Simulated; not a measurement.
**Optical spectrum of InBiTe3 (model structure), level by level**

How far do the settings move the optical read-outs of InBiTe3 (model structure)? The structure is a model built here, which may or may not match a known phase.

Main program and level: unnamed code; DFT, PBE, plane-wave PAW, default files, scalar-relativistic, independent-particle optical response without local fields.

## (1) The structure

The cell holds 5 atoms: 1 Bi, 3 Te and 1 In. Its edges and angles: a = 4.429 Å, b = 4.429 Å, c = 38.215 Å, α = 90.0°, β = 90.0°, γ = 60.0°. All Se replaced by Te in a single layer of InBiSe3. Vacuum lies along c. The height across the vacuum is the one that the program set for its solve, not the one typed.

## (2) Relaxation

Spectra hang on bond lengths, so the cell is first brought to its minimum.

This step: DFT, PBE, plane-wave PAW, default files, scalar-relativistic, relaxation.

Contents of input.yaml:

```yaml
crystal:
  lattice:
    - [4.42866597, 0.0, 0.0]
    - [2.21433299, 3.83533724, 0.0]
    - [0.0, 0.0, 22.70622217]
  atoms:
    - { symbol: Bi, position: [0.33333333, 0.33333333, 0.41654054] }
    - { symbol: Te, position: [0.0, 0.0, 0.51099628] }
    - { symbol: Te, position: [0.66666667, 0.66666667, 0.34128488] }
    - { symbol: Te, position: [0.33333333, 0.33333333, 0.65871512] }
    - { symbol: In, position: [0.66666667, 0.66666667, 0.59700665] }
  periodic: [true, true, false]
kpoints:
  mp_grid: { grid: [7, 7, 1] }
scf:
  occupations: { method: fermi_dirac, width: 0.05 }
hamiltonian:
  xc: pbe
  pseudopotentials: { kind: paw }
output:
  forces: true
  stress: true
relax:
  f_tol: 0.02
  max_steps: 50
  cell: {}
```

Command:

```sh
$ dft run input.yaml --threads 4 --pin off --max-ram 8192MiB --backend cpu --events-out ev --progress --plain --runs-dir out
```

Numbers of over 12 decimals in the logs are rounded to 6 here.

The log of the run:

```text
[...]
cell:  # Å, volume = 631.1928 Å³
    - [4.367140, -2.8466468195456154e-9, 0]
    - [2.183570, 3.782055, 0]
    - [0, 0, 38.215283]
  atoms:
    - { symbol: Bi, position: [0.333333, 0.333333, 0.248073] }
    - { symbol: Te, position: [0, 0, 0.302798] }
    - { symbol: Te, position: [0.666667, 0.666667, 0.202336] }
    - { symbol: Te, position: [0.333333, 0.333333, 0.392548] }
    - { symbol: In, position: [0.666667, 0.666667, 0.354243] }
[key lines of the parts left out:]
SCF converged after 9 iterations
Free energy (F): -38935.426013 eV
Fermi energy:    -5.073499 eV
P = ½ c Tr σ = -0.0012 N/m
```

Run time: 27 s. Hardware: 4 threads of AMD EPYC 7R43, shared host; peak memory 1.1 GiB; 1.7 min of CPU time.

With the open boundary the program solves in a cell lengthened to 38.2 Å along the normal; volumes below are of that cell.

Step by step:

| step | energy less that of the first step (eV) | largest force component (eV/Å) | volume (Å³) |
| --- | --- | --- | --- |
| 1 | 0.0000 | 0.2216 | 649.10 |
| 2 | -0.0157 | 0.2518 | 635.34 |
| 3 | -0.0259 | 0.0348 | 635.09 |
| 4 | -0.0268 | 0.0062 | 632.58 |
| 5 | -0.0270 | 0.0029 | 631.19 |
| 6* | -0.0261 | 0.0029 | 631.19 |

Relaxation steps marked * repeat the geometry before them on a plane-wave basis chosen anew for their cell, so energy and pressure can jump there.

Forces are held to the 6 operations that the run works with; a distortion that breaks them can't arise in this run.

| cell as run | before | after | change |
| --- | --- | --- | --- |
| a (Å) | 4.429 | 4.367 | -1.4 % |
| b (Å) | 4.429 | 4.367 | -1.4 % |

The atoms that moved most (Å, along periodic axes as changes of fractional coordinates times the final cell, across vacuum about the mean position):

| atom | dx | dy | dz | length |
| --- | --- | --- | --- | --- |
| Te4 | 0.000 | 0.000 | 0.044 | 0.044 |
| Te2 | 0.000 | 0.000 | -0.031 | 0.031 |
| Bi1 | 0.000 | 0.000 | 0.022 | 0.022 |
| In5 | 0.000 | 0.000 | -0.018 | 0.018 |
| Te3 | 0.000 | 0.000 | -0.017 | 0.017 |

Final coordinates:

```xyz
5
Lattice="4.3671 0.0000 0.0000 2.1836 3.7821 0.0000 0.0000 0.0000 38.2153" Properties=species:S:1:pos:R:3
Bi    2.1836    1.2607    9.4802
Te    0.0000    0.0000   11.5715
Te    4.3671    2.5214    7.7323
Te    2.1836    1.2607   15.0013
In    4.3671    2.5214   13.5375
```

The relaxation ends with a largest force component of 0.0029 eV/Å.

## (3) Spectrum

The spectrum is a sum over vertical transitions between filled and empty bands at the fixed density, so many empty bands are needed.

This step: DFT, PBE, plane-wave PAW, default files, scalar-relativistic, independent-particle optical response without local fields.

Contents of input.yaml:

```yaml
crystal:
  lattice:
    - [4.3671404055, -2.8e-09, 0.0]
    - [2.1835702052, 3.7820545316, 0.0]
    - [0.0, 0.0, 38.2152831058]
  atoms:
    - { symbol: Bi, position: [0.3333333333, 0.3333333333, 0.2480727594] }
    - { symbol: Te, position: [0.0, 0.0, 0.3027984767] }
    - { symbol: Te, position: [0.6666666667, 0.6666666667, 0.2023360252] }
    - { symbol: Te, position: [0.3333333333, 0.3333333333, 0.392547604] }
    - { symbol: In, position: [0.6666666667, 0.6666666667, 0.3542430479] }
  periodic: [true, true, false]
kpoints:
  mp_grid: { grid: [7, 7, 1] }
scf:
  occupations: { method: fixed }
hamiltonian:
  xc: pbe
  pseudopotentials: { kind: paw }
output:
  optics:
    e_range: [0, 15]
    de: 0.05
    sigma: 0.1
    nscf_kmesh: { grid: [12, 12, 1] }
    bands: { spectra_wanted_up_to: 15 }
```

The log of the run:

```text
[...]
Crystal: 5 atoms, lattice volume = 631.193 Å³
Basis set: ecut = 420 eV, 12433 PW (Γ)
Bands: 46, of which v1, the nominal top of the filled ones, is band 38 counted from 1 (37 counted from 0)
[...]
k-points: 8 of 49 (time reversal used)
[...]
SCF 1 converged in 15 iterations: F = -38935.426073 eV  dr2 = 4.53e-12
[...]
SCF converged after 15 iterations
Free energy (F): -38935.426073 eV
[...]
Fermi energy:    -5.470696 eV
[...]
(head of the table of spectra)
# eps_inf(xx yy zz) = 6.784996 6.784996 5.087185
# eps_inf_bands = all
# eps_inf_summed_bands(xx yy zz) = 6.755315 6.755315 5.057441
# eps_inf_completed(xx yy zz) = 6.784996 6.784996 5.087185
# k_sum = mesh_cells
# eps2_relative_error = 0.0014
# eps_inf_relative_error = 0.0038
# f_sum_n_eff(xx yy zz) = 42.547394 42.547394 42.516449 of n_electrons = 76.000000
# f_sum_n_eff_momentum_only(xx yy zz) = 26.374173 26.374173 26.291656
# n_bands = 154
# n_bands_set_by = photon_energy
# valid_up_to_ev = 22.134693
# evaluated_top_ev = 60.300000
# all_electron_strengths = true
# band_completion = completed
# lanczos_steps = 6
# wanted_up_to_ev = 15.000000
# change_inside_cells = 0.0004 (estimated)
```

The job ended after 3.4 min (4 threads; peak memory 2.8 GiB; 13 min of CPU time).

This step gave:

- static polarisability along x: 17.59 Å
- onset (0.5 % absorbance, or the direct gap if higher): 0.9559 eV
- strongest absorbance peak: 2.406 eV
- peak absorbance: 31.73 %
- least direct gap on the mesh: 0.9559 eV
- bands summed: 154
- spectra valid up to: 22.13 eV
- program's estimate of the k-sum error in Im epsilon: 0.14 %
- electrons in the f-sum: 42.55

The absorbance of the free sheet, E ∥ x or y has structure finer than the step of the table below, so its rows give means over 0.5 eV, whole bins alone (the curve runs from 0 to 15 eV). Peaks (eV: height): 1.50: 23.6, 2.40: 31.7, 6.60: 18.7.

The absorbance of the free sheet, E ∥ x or y by photon energy; means over each step:

| photon energy (eV) | absorbance of the free sheet, E ∥ x or y (%) |
| --- | --- |
| 0.5 | 1.8e-4 |
| 1.0 | 1.27 |
| 1.5 | 17.4 |
| 2.0 | 20.2 |
| 2.5 | 29.4 |
| 3.0 | 25.2 |
| 3.5 | 18.7 |
| 4.0 | 10.4 |
| 4.5 | 9.23 |
| 5.0 | 9.77 |
| 5.5 | 9.27 |
| 6.0 | 12.5 |
| 6.5 | 16.3 |
| 7.0 | 14.7 |
| 7.5 | 11.5 |
| 8.0 | 10.6 |
| 8.5 | 8.18 |
| 9.0 | 6.89 |
| 9.5 | 6.85 |
| 10.0 | 6.11 |
| 10.5 | 5.58 |
| 11.0 | 5.78 |
| 11.5 | 4.54 |
| 12.0 | 4.30 |
| 12.5 | 4.12 |
| 13.0 | 3.79 |
| 13.5 | 4.19 |
| 14.0 | 4.05 |
| 14.5 | 3.49 |

## (4) Functional LDA

Another local or semilocal functional on the same cell shows how much of the result is the choice of functional.

This step: DFT, LDA, plane-wave PAW, default files, scalar-relativistic, independent-particle optical response without local fields.

input.yaml, as its differences from that of step 3:

```diff
@@ -17,3 +17,3 @@
 hamiltonian:
-  xc: pbe
+  xc: lda
   pseudopotentials: { kind: paw }
```

The log of the run:

```text
[...]
Crystal: 5 atoms, lattice volume = 631.193 Å³
Basis set: ecut = 420 eV, 12433 PW (Γ)
Bands: 46, of which v1, the nominal top of the filled ones, is band 38 counted from 1 (37 counted from 0)
[...]
k-points: 8 of 49 (time reversal used)
[...]
SCF 1 converged in 15 iterations: F = -38025.291438 eV  dr2 = 1.88e-12
[...]
SCF converged after 15 iterations
Free energy (F): -38025.291438 eV
[...]
Fermi energy:    -5.691931 eV
[...]
(head of the table of spectra)
# eps_inf(xx yy zz) = 7.303532 7.303532 5.283180
# eps_inf_bands = all
# eps_inf_summed_bands(xx yy zz) = 7.273474 7.273474 5.253053
# eps_inf_completed(xx yy zz) = 7.303532 7.303532 5.283180
# k_sum = mesh_cells
# eps2_relative_error = 0.0005
# eps_inf_relative_error = 0.0038
# f_sum_n_eff(xx yy zz) = 42.516563 42.516563 42.496575 of n_electrons = 76.000000
# f_sum_n_eff_momentum_only(xx yy zz) = 26.341672 26.341672 26.262750
# n_bands = 152
# n_bands_set_by = photon_energy
# valid_up_to_ev = 21.975595
# evaluated_top_ev = 60.200000
# all_electron_strengths = true
# band_completion = completed
# lanczos_steps = 6
# wanted_up_to_ev = 15.000000
# change_inside_cells = 0.0004 (estimated)
```

Run time: 3.3 min. Hardware: 4 threads; peak memory 2.8 GiB.

Numbers from this step:

```
static polarisability along x                         : 19.17 Å
onset (0.5 % absorbance, or the direct gap if higher) : 0.8562 eV
strongest absorbance peak                             : 2.312 eV
peak absorbance                                       : 32.46 %
least direct gap on the mesh                          : 0.8562 eV
bands summed                                          : 152
spectra valid up to                                   : 21.98 eV
program's estimate of the k-sum error in Im epsilon   : 0.05 %
electrons in the f-sum                                : 42.52
```

The absorbance of the free sheet has structure finer than the step of the table below, so its rows give means over 0.25 eV, whole bins alone (the curve runs from 0 to 15 eV). Peaks (eV: height): base run 1.500: 23.6, 2.400: 31.7, 6.600: 18.7; functional LDA 1.400: 24.4, 2.300: 32.4, 6.600: 19.0.

The runs together. Table of absorbance of the free sheet by photon energy; means over each step:

| photon energy (eV) | base run (%) | functional LDA (%) |
| --- | --- | --- |
| 0.50 | 0 | 1.9e-4 |
| 0.75 | 0.0444 | 0.331 |
| 1.00 | 1.23 | 1.86 |
| 1.25 | 6.71 | 12.7 |
| 1.50 | 21.4 | 20.4 |
| 1.75 | 16.1 | 16.6 |
| 2.00 | 19.6 | 22.0 |
| 2.25 | 27.5 | 30.2 |
| 2.50 | 30.5 | 29.0 |
| 2.75 | 26.7 | 25.8 |
| 3.00 | 26.2 | 25.2 |
| 3.25 | 20.1 | 18.7 |
| 3.50 | 19.5 | 19.5 |
| 3.75 | 16.3 | 14.4 |
| 4.00 | 9.89 | 8.46 |
| 4.25 | 6.73 | 6.47 |
| 4.50 | 9.70 | 10.4 |
| 4.75 | 10.6 | 9.71 |
| 5.00 | 9.69 | 8.98 |
| 5.25 | 9.51 | 9.27 |
| 5.50 | 9.07 | 8.99 |
| 5.75 | 10.8 | 11.5 |
| 6.00 | 12.8 | 11.8 |
| 6.25 | 12.7 | 12.3 |
| 6.50 | 17.1 | 17.1 |
| 6.75 | 16.7 | 16.9 |
| 7.00 | 14.8 | 14.0 |
| 7.25 | 12.9 | 12.6 |
| 7.50 | 11.2 | 11.0 |
| 7.75 | 11.5 | 11.6 |
| 8.00 | 10.7 | 10.3 |
| 8.25 | 9.03 | 9.02 |
| 8.50 | 8.21 | 8.09 |
| 8.75 | 7.44 | 7.35 |
| 9.00 | 6.67 | 6.67 |
| 9.25 | 7.06 | 6.91 |
| 9.50 | 6.92 | 6.77 |
| 9.75 | 6.24 | 6.04 |
| 10.00 | 6.19 | 6.13 |
| 10.25 | 5.88 | 5.91 |
| 10.50 | 5.51 | 5.30 |
| 10.75 | 5.73 | 5.55 |
| 11.00 | 5.84 | 5.88 |
| 11.25 | 5.30 | 5.28 |
| 11.50 | 4.40 | 4.42 |
| 11.75 | 4.27 | 4.15 |
| 12.00 | 4.28 | 4.20 |
| 12.25 | 4.36 | 4.34 |
| 12.50 | 4.19 | 4.23 |
| 12.75 | 3.66 | 3.72 |
| 13.00 | 3.85 | 3.79 |
| 13.25 | 3.93 | 3.99 |
| 13.50 | 4.16 | 4.17 |
| 13.75 | 4.20 | 4.28 |
| 14.00 | 4.05 | 4.05 |
| 14.25 | 3.98 | 3.98 |
| 14.50 | 3.72 | 3.84 |
| 14.75 | 2.68 | 2.81 |

The static polarisability goes from 17.6 to 19.2 Å, the least direct gap goes from 0.956 to 0.856 eV, the onset goes from 0.956 to 0.856 eV and the strongest peak goes from 2.41 to 2.31 eV, at about the same cost.

## (5) Sum at the mesh points, 10×10×1

How good is the plain sum over mesh points?

This step: DFT, PBE, plane-wave PAW, default files, scalar-relativistic, independent-particle optical response without local fields.

input.yaml, as its differences from that of step 4:

```diff
@@ -17,3 +17,3 @@
 hamiltonian:
-  xc: lda
+  xc: pbe
   pseudopotentials: { kind: paw }
@@ -24,3 +24,4 @@
     sigma: 0.1
-    nscf_kmesh: { grid: [12, 12, 1] }
+    nscf_kmesh: { grid: [10, 10, 1] }
+    kdotp_interpolation: "off"
     bands: { spectra_wanted_up_to: 15 }
```

The log of the run:

```text
[...]
Crystal: 5 atoms, lattice volume = 631.193 Å³
Basis set: ecut = 420 eV, 12433 PW (Γ)
Bands: 46, of which v1, the nominal top of the filled ones, is band 38 counted from 1 (37 counted from 0)
[...]
k-points: 8 of 49 (time reversal used)
[...]
SCF 1 converged in 15 iterations: F = -38935.426073 eV  dr2 = 4.53e-12
[...]
SCF converged after 15 iterations
Free energy (F): -38935.426073 eV
[...]
Fermi energy:    -5.470696 eV
[...]
(head of the table of spectra)
# eps_inf(xx yy zz) = 6.950415 6.950415 5.084697
# eps_inf_bands = all
# eps_inf_summed_bands(xx yy zz) = 6.920705 6.920705 5.054951
# eps_inf_completed(xx yy zz) = 6.950415 6.950415 5.084697
# k_sum = mesh_points (output.optics.kdotp_interpolation: off)
# eps_inf_relative_error = 0.0292
# f_sum_n_eff(xx yy zz) = 42.655453 42.655453 42.532470 of n_electrons = 76.000000
# f_sum_n_eff_momentum_only(xx yy zz) = 26.467476 26.467476 26.294668
# n_bands = 154
# n_bands_set_by = photon_energy
# valid_up_to_ev = 22.147411
# evaluated_top_ev = 60.250000
# all_electron_strengths = true
# band_completion = completed
# lanczos_steps = 6
# wanted_up_to_ev = 15.000000
```

The job ended after 87 s (4 threads; peak memory 2.6 GiB).

Numbers from this step:

- static polarisability along x: 18.10 Å
- least direct gap on the mesh: 0.9559 eV
- bands summed: 154
- spectra valid up to: 22.15 eV
- electrons in the f-sum: 42.66

The sum runs over mesh points 0.17 Å⁻¹ apart with no interpolation, so peaks are partly noise of the mesh and static values carry its error.

The absorbance of the free sheet has structure finer than the step of the table below, so its rows give means over 0.5 eV, whole bins alone (the curve runs from 0 to 15 eV). Peaks (eV: height): base run 1.50: 23.6, 2.40: 31.7, 6.60: 18.7; sum at the mesh points, 10×10×1 1.40: 25.4, 2.15: 28.7, 2.40: 32.3, 3.55: 22.8, 4.55: 13.6, 5.90: 13.8, 6.65: 18.2.

The runs together. The absorbance of the free sheet by photon energy; means over each step:

| photon energy (eV) | base run (%) | sum at the mesh points, 10×10×1 (%) |
| --- | --- | --- |
| 0.5 | 1.8e-4 | 9.4e-4 |
| 1.0 | 1.27 | 1.58 |
| 1.5 | 17.4 | 17.1 |
| 2.0 | 20.2 | 22.7 |
| 2.5 | 29.4 | 27.7 |
| 3.0 | 25.2 | 25.2 |
| 3.5 | 18.7 | 19.1 |
| 4.0 | 10.4 | 10.3 |
| 4.5 | 9.23 | 9.36 |
| 5.0 | 9.77 | 9.43 |
| 5.5 | 9.27 | 10.1 |
| 6.0 | 12.5 | 11.0 |
| 6.5 | 16.3 | 17.2 |
| 7.0 | 14.7 | 15.1 |
| 7.5 | 11.5 | 11.2 |
| 8.0 | 10.6 | 10.8 |
| 8.5 | 8.18 | 7.71 |
| 9.0 | 6.89 | 7.22 |
| 9.5 | 6.85 | 6.48 |
| 10.0 | 6.11 | 6.28 |
| 10.5 | 5.58 | 5.66 |
| 11.0 | 5.78 | 5.68 |
| 11.5 | 4.54 | 4.50 |
| 12.0 | 4.30 | 4.48 |
| 12.5 | 4.12 | 3.98 |
| 13.0 | 3.79 | 3.81 |
| 13.5 | 4.19 | 4.27 |
| 14.0 | 4.05 | 3.99 |
| 14.5 | 3.49 | 3.46 |

The static polarisability goes from 17.6 to 18.1 Å and the least direct gap stays at 0.956 eV, in 43 % of the base run's time.

## (6) A changed input

In this try the input is made faulty on purpose, to show what that does.

input.yaml, as its differences from that of step 5:

```diff
@@ -16,2 +16,4 @@
   occupations: { method: fixed }
+  n_extra_bands: 1
+  max_iter: 60
 hamiltonian:
@@ -24,4 +26,3 @@
     sigma: 0.1
-    nscf_kmesh: { grid: [10, 10, 1] }
-    kdotp_interpolation: "off"
-    bands: { spectra_wanted_up_to: 15 }
+    nscf_kmesh: { grid: [12, 12, 1] }
+    bands: scf
```

The log of the run:

```text
[...]
Crystal: 5 atoms, lattice volume = 631.193 Å³
Basis set: ecut = 420 eV, 12433 PW (Γ)
Bands: 39, of which v1, the nominal top of the filled ones, is band 38 counted from 1 (37 counted from 0)
Symmetry: 6 space group operations
[...]
k-points: 8 of 49 (time reversal used)
[...]
SCF iter   1: F=—  HF=-38935.428878 eV  |F-HF|=—  |Δ(HF+E_count)|=         —  Δρ=7.38e-4  dr2=1.61e-2  ethr=1.77e-3  ⟨swp⟩=7.1  Hψ=1283  notcnv=0
[...]
SCF iter  14: F=-38935.426073 eV  HF=-38935.426073 eV  |F-HF|=1.09e-10  |Δ(HF+E_count)|=  9.46e-11  Δρ=1.10e-8  dr2=8.68e-12  ethr=1.00e-12  ⟨swp⟩=3.6  Hψ=1087  notcnv=0
SCF 1 converged in 14 iterations: F = -38935.426073 eV  dr2 = 8.68e-12
[...]
NSCF: frozen V_eff on 19 k-points
[...]
SCF converged after 14 iterations
Free energy (F): -38935.426073 eV
[...]
Internal energy: -38935.426073 eV  (E = F + TS)
E sigma→0 (E₀):  -38935.426073 eV
Fermi energy:    -5.470696 eV
[...]
--- Band table (eV; the first three rows and the last of 8) ---
  k-point 0: bands = [... 34 lower, -5.7603, -5.7603, -5.5786, -5.5786, -4.3630]
  k-point 1: bands = [... 34 lower, -6.1051, -6.0590, -5.5042, -5.4728, -4.1055]
  k-point 2: bands = [... 34 lower, -6.5364, -6.2461, -6.0255, -5.6143, -4.1888]
  k-point 7: bands = [... 34 lower, -7.3967, -6.8660, -6.1443, -5.6424, -4.2943]
```

It took 98 s on 4 threads; peak memory 1.4 GiB; 6 min of CPU time.

The run finished. A setting was moved off its sound value on purpose, so it serves as a test and not as the result.

The fault put into the input: too few empty bands for the window (output.optics.bands = "scf" and scf.n_extra_bands = 1).

The base run's input doesn't have this fault.

(Continued in part 2 of 2.)

[Logs are printed without paths, hosts, clocks, repeated set-up lines and the standing remarks that a program may print on its own settings, such as how far it seeks lower states.]

[Hosts, paths, dates, database ids (printed as entryN), source tags and the programs' standing remarks are cut or masked in the printed files.]
